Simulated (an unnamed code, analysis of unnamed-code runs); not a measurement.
# Calculated records

**Core levels around Al_i (7-fold void) in Al2HgS4 (Fd-3m)**

The cell holds 57 atoms: 17 Al, 8 Hg and 32 S. Its edges and angles: a = 10.184 Å, b = 10.184 Å, c = 10.184 Å, α = 90.0°, β = 90.0°, γ = 90.0°. It derives from Al2HgS4 (space group Fd-3m). Nearest the centre at fractional (0.750, 0.750, 0.515): Al57 at 0.28 Å, S52 at 2.09 Å, S56 at 2.09 Å, S32 at 2.38 Å, S28 at 2.38 Å, Al4 at 2.61 Å, Al8 at 2.62 Å, Hg20 at 2.71 Å.

| Quantity | Value |
| --- | --- |
| method | plane-wave PAW DFT, LDA; core-level binding energies by total-energy differences with a full core hole, atom by atom |
| program | unnamed code |
| settings | cutoff 420 eV, 1×1×1 k-mesh, smearing width 0.01 eV, host energy dense -2576.09 eV/atom, host miss at planned k 0.0413784 eV/atom, planned k 1x1x1 Gamma-centred, cell from the host's, relaxed in a run of its own |
| cost | 1 run, 2.4 min in all on 4 threads of Arm Neoverse V2, shared host (the runs of this entry) |
| notes | In doubt: the core-hole state may not be the lowest, which bears on core levels. The run is spin-polarised, with a total moment of 1.00 μB a cell (absolute 1.06). One k-point samples the zone, so gaps and level spacings can miss the band edges. Limits: sampling at the zone centre alone can move energies of charged and open-shell states by tenths of an eV or more in cells of this size; LDA makes the gap too small and tends to spread out bound carriers; spin–orbit coupling, which can matter with heavy atoms, is left out. |
| shift of S 2p on S52, 2.1 Å from the centre | +0.44 eV |
| shift of Hg 4f on Hg20, 2.7 Å from the centre | +0.23 eV |
| shift of S 2p on S32, 2.4 Å from the centre | +0.17 eV |
| shift of Al 2p on Al57, 0.3 Å from the centre | -0.15 eV |

The largest shift is +0.44 eV, on S52: a higher binding energy, as for an atom that has lost valence charge or screens less. Total-energy differences hold the final-state screening. The far atom is only some ångströms off, so it stands for the bulk roughly; holes see their images.

[Hosts, paths, dates, database ids (printed as entryN), source tags and the programs' standing remarks are cut or masked in the printed files.]
